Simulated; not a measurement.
## Charge trapping in a frame of ionic liquid ethylpyridinium triflate with water from 350 K (113 atoms)

Aim: add and remove one electron in a frame of ionic liquid ethylpyridinium triflate with water from 350 K (113 atoms), with atoms held and relaxed, and read trapping energy and localisation.

Main program and level: unnamed code; Kohn-Sham DFT, PBEsol, PAW (set soft_2), plane waves.

## 1. Starting point

The cell holds 113 atoms: 32 C, 4 N, 46 H, 15 O, 4 S and 12 F. Its edges and angles: a = 10.779 Å, b = 10.779 Å, c = 10.779 Å, α = 90.0°, β = 90.0°, γ = 90.0°. 4 ethylpyridinium, 4 triflate, 3 H2O placed at random, at 1.44 g/cm³; overlaps pushed apart, then 10 ps at 700 K with MMFF94 bonds, angles, torsions, charges and radii (Halgren, J. Comput. Chem. 17, 490 (1996)) in harmonic and 12-6 forms; SPC/E water (Berendsen, Grigera and Straatsma, J. Phys. Chem. 91, 6269 (1987)); charges of ions scaled by 0.8. Snapshot after 30 ps at 350 K and fixed volume.

What the set-up can't give: The network of contacts between molecules at the start is that of the classical potential that made the cell, and needn't be the one that DFT or experiment would give. Only the Γ point is sampled, in a cell whose shortest periodic width is 11 Å. The liquid is relaxed first, so the results are those of a frozen frame at zero temperature.

## 2. Single point at the start

A single point comes first, to see the forces before anything moves.

The input, input.yaml:

```yaml
crystal:
  lattice:
    - [10.77875, 0.0, 0.0]
    - [0.0, 10.77875, 0.0]
    - [0.0, 0.0, 10.77875]
  atoms:
    - { symbol: C, position: [0.86237, 0.00984, 0.84576] }
    - { symbol: C, position: [0.9205, 0.99023, 0.96762] }
    - { symbol: "N", position: [0.82777, 0.9153, 0.03601] }
    - { symbol: C, position: [0.84387, 0.78863, 0.04424] }
    - { symbol: C, position: [0.75056, 0.7169, 0.09495] }
    - { symbol: C, position: [0.65037, 0.77686, 0.14304] }
    - { symbol: C, position: [0.63444, 0.90466, 0.13511] }
    - { symbol: C, position: [0.72777, 0.97203, 0.08123] }
    - { symbol: H, position: [0.92635, 0.0728, 0.79995] }
    - { symbol: H, position: [0.83962, 0.92774, 0.80048] }
    - { symbol: H, position: [0.77278, 0.06024, 0.85436] }
    - { symbol: H, position: [0.93665, 0.07941, 0.01577] }
    - { symbol: H, position: [0.00915, 0.93688, 0.95498] }
    - { symbol: H, position: [0.92934, 0.75305, 0.00185] }
    - { symbol: H, position: [0.76256, 0.61999, 0.09666] }
    - { symbol: H, position: [0.57448, 0.71557, 0.16348] }
    - { symbol: H, position: [0.54568, 0.95185, 0.16409] }
    - { symbol: H, position: [0.72962, 0.06661, 0.07025] }
    - { symbol: C, position: [0.67045, 0.69078, 0.73919] }
    - { symbol: C, position: [0.59168, 0.74688, 0.6342] }
    - { symbol: "N", position: [0.66448, 0.84087, 0.56105] }
    - { symbol: C, position: [0.6287, 0.95931, 0.57709] }
    - { symbol: C, position: [0.68916, 0.05547, 0.52578] }
    - { symbol: C, position: [0.7995, 0.01681, 0.46794] }
    - { symbol: C, position: [0.8364, 0.89626, 0.44738] }
    - { symbol: C, position: [0.75568, 0.80716, 0.48663] }
    - { symbol: H, position: [0.74625, 0.6475, 0.69055] }
    - { symbol: H, position: [0.69478, 0.75848, 0.8203] }
    - { symbol: H, position: [0.61417, 0.61369, 0.77938] }
    - { symbol: H, position: [0.50328, 0.78698, 0.6728] }
    - { symbol: H, position: [0.56859, 0.66726, 0.57371] }
    - { symbol: H, position: [0.54504, 0.98204, 0.62533] }
    - { symbol: H, position: [0.65695, 0.1477, 0.54356] }
    - { symbol: H, position: [0.86791, 0.08438, 0.43269] }
    - { symbol: H, position: [0.91894, 0.87567, 0.40169] }
    - { symbol: H, position: [0.77483, 0.70463, 0.47247] }
    - { symbol: C, position: [0.77232, 0.38529, 0.38714] }
    - { symbol: C, position: [0.86204, 0.42307, 0.48692] }
    - { symbol: "N", position: [0.99168, 0.36896, 0.47843] }
    - { symbol: C, position: [0.05353, 0.36809, 0.58729] }
    - { symbol: C, position: [0.16957, 0.32882, 0.59122] }
    - { symbol: C, position: [0.22009, 0.27365, 0.48389] }
    - { symbol: C, position: [0.15753, 0.27176, 0.37767] }
    - { symbol: C, position: [0.03696, 0.31565, 0.37496] }
    - { symbol: H, position: [0.67974, 0.42528, 0.40542] }
    - { symbol: H, position: [0.79818, 0.42149, 0.29452] }
    - { symbol: H, position: [0.76505, 0.28812, 0.38747] }
    - { symbol: H, position: [0.82141, 0.38865, 0.57271] }
    - { symbol: H, position: [0.86643, 0.52522, 0.4818] }
    - { symbol: H, position: [0.00914, 0.42198, 0.6599] }
    - { symbol: H, position: [0.22467, 0.3326, 0.67453] }
    - { symbol: H, position: [0.31794, 0.24509, 0.48993] }
    - { symbol: H, position: [0.20706, 0.24957, 0.29582] }
    - { symbol: H, position: [0.97557, 0.316, 0.29589] }
    - { symbol: C, position: [0.36258, 0.65925, 0.89808] }
    - { symbol: C, position: [0.33148, 0.52572, 0.89219] }
    - { symbol: "N", position: [0.36951, 0.47232, 0.0147] }
    - { symbol: C, position: [0.30484, 0.50825, 0.11533] }
    - { symbol: C, position: [0.34975, 0.48064, 0.23888] }
    - { symbol: C, position: [0.47305, 0.43472, 0.24199] }
    - { symbol: C, position: [0.53648, 0.40474, 0.12937] }
    - { symbol: C, position: [0.47689, 0.4189, 0.02051] }
    - { symbol: H, position: [0.46619, 0.66784, 0.91815] }
    - { symbol: H, position: [0.34743, 0.70595, 0.81904] }
    - { symbol: H, position: [0.31341, 0.7008, 0.97069] }
    - { symbol: H, position: [0.36984, 0.46902, 0.81544] }
    - { symbol: H, position: [0.23461, 0.52028, 0.88146] }
    - { symbol: H, position: [0.21744, 0.53738, 0.08748] }
    - { symbol: H, position: [0.30441, 0.49684, 0.32734] }
    - { symbol: H, position: [0.51724, 0.41381, 0.32638] }
    - { symbol: H, position: [0.63246, 0.37771, 0.13625] }
    - { symbol: H, position: [0.52301, 0.38826, 0.9392] }
    - { symbol: O, position: [0.18282, 0.61715, 0.626] }
    - { symbol: S, position: [0.09973, 0.70195, 0.69354] }
    - { symbol: O, position: [0.96923, 0.69209, 0.65677] }
    - { symbol: O, position: [0.10273, 0.70479, 0.83017] }
    - { symbol: C, position: [0.14749, 0.85526, 0.65165] }
    - { symbol: F, position: [0.09451, 0.90394, 0.54357] }
    [... 29 atom lines left out ...]
    - { symbol: O, position: [0.5635, 0.3774, 0.65284] }
    - { symbol: H, position: [0.49255, 0.42557, 0.61745] }
    - { symbol: H, position: [0.53082, 0.30939, 0.70683] }
    - { symbol: O, position: [0.396, 0.54308, 0.5857] }
    - { symbol: H, position: [0.41264, 0.60118, 0.51532] }
    - { symbol: H, position: [0.30728, 0.55064, 0.61173] }
kpoints:
  mp_grid: { grid: [1, 1, 1] }
hamiltonian:
  xc: pbesol
scf:
  occupations: { method: fixed }
output:
  forces: true
```

Run with:

```sh
dft run input.yaml --threads 4 --pin off --max-ram 8192MiB --backend cpu --events-out ev --progress --plain --runs-dir out
```

Numbers of over 12 decimals in the logs are rounded to 6 here.

The log of the run:

```text
Engine: dft, aarch64-unknown-linux-gnu
Pseudopotentials: kind: paw
Pseudopotential: C, paw, valence charge 4, recommended cutoff 420 eV (normal), C.paw
Pseudopotential: N, paw, valence charge 5, recommended cutoff 420 eV (normal), N.paw
Pseudopotential: H, paw, valence charge 1, recommended cutoff 420 eV (normal), H.paw
Pseudopotential: O, paw, valence charge 6, recommended cutoff 420 eV (normal), O.paw
Pseudopotential: S, paw, valence charge 6, recommended cutoff 420 eV (normal), S.paw
Pseudopotential: F, paw, valence charge 7, recommended cutoff 420 eV (normal), F.paw
[... 3 lines on functional and potentials left out ...]
Crystal: 113 atoms, lattice volume = 1252.291 Å³
Basis set: ecut = 420 eV, 24405 PW (Γ), exchange–correlation on 150×150×150 points (8 copies of the dense FFT grid, shifted against one another)
Bands: 309, of which v1, the nominal top of the filled ones, is band 196 counted from 1 (195 counted from 0)
Symmetry: 1 space group operations
Space group: P1 (ITA 1), of the structure as read, at distance tolerance 1.1e-4 Å
k-points: 1
[... 18 lines on functional and potentials left out ...]
Initial density: superposition of atomic densities (neutral atoms: chi_scale 0, normalization atom), corrected by the library's trained network
Initial wavefunctions: pseudopotential atomic-orbital guess
Functional: x = pbesol(κ = 0.804, μ = 0.123457), c = pbesol(β = 0.046)
SCF iter   1: F=—  HF=-31672.329302 eV  |F-HF|=—  |Δ(HF+E_count)|=         —  Δρ=7.85e-3  dr2=1.10e0  ethr=1.77e-3  ⟨swp⟩=5.0  Hψ=1043  notcnv=0  defer=110
preconditioner: auto → Resta (q_TF=auto, 2.248 Å⁻¹)  ε∞=2.6  [insulator: Δε(μ)=2.865 eV  Ē_g=15.849 eV  n_scr=250 (ndim 8)  ℏωp=20.1 eV  f_vac=0.247  ε∞_Penn≈2.6]
SCF iter   2: F=—  HF=-31672.017528 eV  |F-HF|=—  |Δ(HF+E_count)|=   3.12e-1  Δρ=3.14e-3  dr2=1.87e-1  ethr=2.81e-4  ⟨swp⟩=2.0  Hψ=465  notcnv=0  defer=111
SCF iter   3: F=—  HF=-31671.975919 eV  |F-HF|=—  |Δ(HF+E_count)|=   4.16e-2  Δρ=1.67e-3  dr2=4.96e-2  ethr=4.78e-5  ⟨swp⟩=2.0  Hψ=383  notcnv=0  defer=56
automatic band count: iteration 3 solves 254 bands in place of 309: the levels show a gap, and the empty bands left out lie too high to hold charge; the band table lists the bands solved (type scf.n_extra_bands for more)
SCF iter   4: F=—  HF=-31671.962055 eV  |F-HF|=—  |Δ(HF+E_count)|=   1.39e-2  Δρ=6.15e-4  dr2=6.85e-3  ethr=1.26e-5  ⟨swp⟩=3.0  Hψ=442  notcnv=0  defer=56
SCF iter   5: F=—  HF=-31671.961063 eV  |F-HF|=—  |Δ(HF+E_count)|=   9.92e-4  Δρ=2.92e-4  dr2=1.12e-3  ethr=1.75e-6  ⟨swp⟩=2.0  Hψ=390  notcnv=0  defer=56
SCF iter   6: F=—  HF=-31671.961196 eV  |F-HF|=—  |Δ(HF+E_count)|=   1.33e-4  Δρ=1.54e-4  dr2=2.75e-4  ethr=2.86e-7  ⟨swp⟩=3.0  Hψ=387  notcnv=0  defer=53
SCF iter   7: F=—  HF=-31671.961243 eV  |F-HF|=—  |Δ(HF+E_count)|=   4.65e-5  Δρ=5.32e-5  dr2=3.62e-5  ethr=7.00e-8  ⟨swp⟩=3.0  Hψ=387  notcnv=0  defer=50
SCF iter   8: F=—  HF=-31671.959587 eV  |F-HF|=—  |Δ(HF+E_count)|=   1.66e-3  Δρ=1.76e-5  dr2=3.88e-6  ethr=9.24e-9  ⟨swp⟩=3.0  Hψ=387  notcnv=0  defer=50
SCF iter   9: F=—  HF=-31671.959591 eV  |F-HF|=—  |Δ(HF+E_count)|=   4.54e-6  Δρ=8.67e-6  dr2=8.41e-7  ethr=9.91e-10  ⟨swp⟩=3.0  Hψ=405  notcnv=0  defer=50
SCF iter  10: F=—  HF=-31671.959592 eV  |F-HF|=—  |Δ(HF+E_count)|=   3.57e-7  Δρ=2.99e-6  dr2=1.10e-7  ethr=2.14e-10  ⟨swp⟩=2.0  Hψ=398  notcnv=0  defer=50
SCF iter  11: F=-31671.959592 eV  HF=-31671.959592 eV  |F-HF|=1.14e-8  |Δ(HF+E_count)|=   9.18e-8  Δρ=1.25e-6  dr2=2.06e-8  ethr=2.55e-11  ⟨swp⟩=5.0  Hψ=740  notcnv=0
SCF 1 converged in 11 iterations: F = -31671.959592 eV  dr2 = 2.06e-8
  greatest PAW one-centre occupation: 0.935 electrons in one spin orbital (limit 2), on the F atom at site 103 (counted from 0), in its partial waves of l = 0
SCF converged after 11 iterations
Free energy (F): -31671.959592 eV
Harris-Foulkes:  -31671.959592 eV  (|F-HF|=1.14e-8)
Internal energy: -31671.959592 eV  (E = F + TS)
E sigma→0 (E₀):  -31671.959592 eV
Fermi energy:    0.293702 eV
--- Per-component energies (eV) ---
  E_band       = -3263.442800
  E_kinetic    = 9625.537780
  E_local      = -34479.880679  (includes V_loc(G=0)·N_el)
  E_nonlocal   = 2856.204132
  E_hartree    = 13042.510309
  E_xc         = -4567.285644
  E_vxc        = -5664.587520  (∫ρ·V_xc dr)
  E_paw        = -10523.612552  (= ΣΔE_a)
  E_vpaw       = -1685.734513  (= ΣTr[D̂ρ^β])
  E_aug_tail   = 0.000781  (compensation charges beyond the density's cutoff)
  E_ewald      = -7627.507758
  E_core_change = 2.074039  (= ΣΔE_core)
  E_smearing   = -0.000000  (= −TS)
  E_closure    = -0.000000  (closes the sum)
  Σ components = -31671.959592   (vs F -31671.959592, Δ=0.00e0)
--- Forces (eV/Å), atoms counted from 1 ---
  atom   1  C     -0.41961443     2.87254567     0.22976495
  atom   2  C      0.14900780    -0.78596950     0.58753588
  atom   3  N      1.52372597    -1.90676305     0.67043872
  atom   4  C      0.06212352     1.21955290    -0.45740587
  atom   5  C      1.63260245     1.57106012    -0.32382758
  atom   6  C     -1.46823036    -0.08730466    -0.52461982
  atom   7  C     -1.06800296     0.18897916     0.44056771
  atom   8  C      0.02249014    -1.85898808     0.39522454
  atom   9  H      0.07733131    -0.01520848    -0.94471956
  atom  10  H      0.08314741    -1.89990806    -1.32603068
  atom  11  H      0.24448615     0.07155919     0.12914765
  atom  12  H      0.02412808    -0.27844329     0.08609107
  atom  13  H     -0.62938287     0.25558806     0.46987643
  atom  14  H     -0.10637022    -0.01010636     0.05406369
[...]
atom 112  H     -0.91163981    -0.20029982     0.86064862
  atom 113  H      0.47633389     0.65802331    -0.49539102
  max |Σ_I F_I| component: 1.42e-4 eV/Å
```

It took 14 s on 4 threads of Arm Neoverse V1, shared host; peak memory 1.4 GiB; 46 s of CPU time.

The column dr2 measures how far the density is from self-consistency, as an energy; F and HF (Harris–Foulkes) agree once it is small.

The r.m.s. force at the start is 1.1 eV/Å.

[end of part 1 of 5]

[Logs are printed without paths, hosts, clocks, repeated set-up lines and the standing remarks that a program may print on its own settings, such as how far it seeks lower states.]

[Hosts, paths, dates, database ids (printed as entryN), source tags and the programs' standing remarks are cut or masked in the printed files.]

[The MMFF94 radii named for the starting cell were scaled by 0.96; in molecules described by MMFF94, hydrogen bound to N, O or S took a small fixed 12-6 site in their place.]
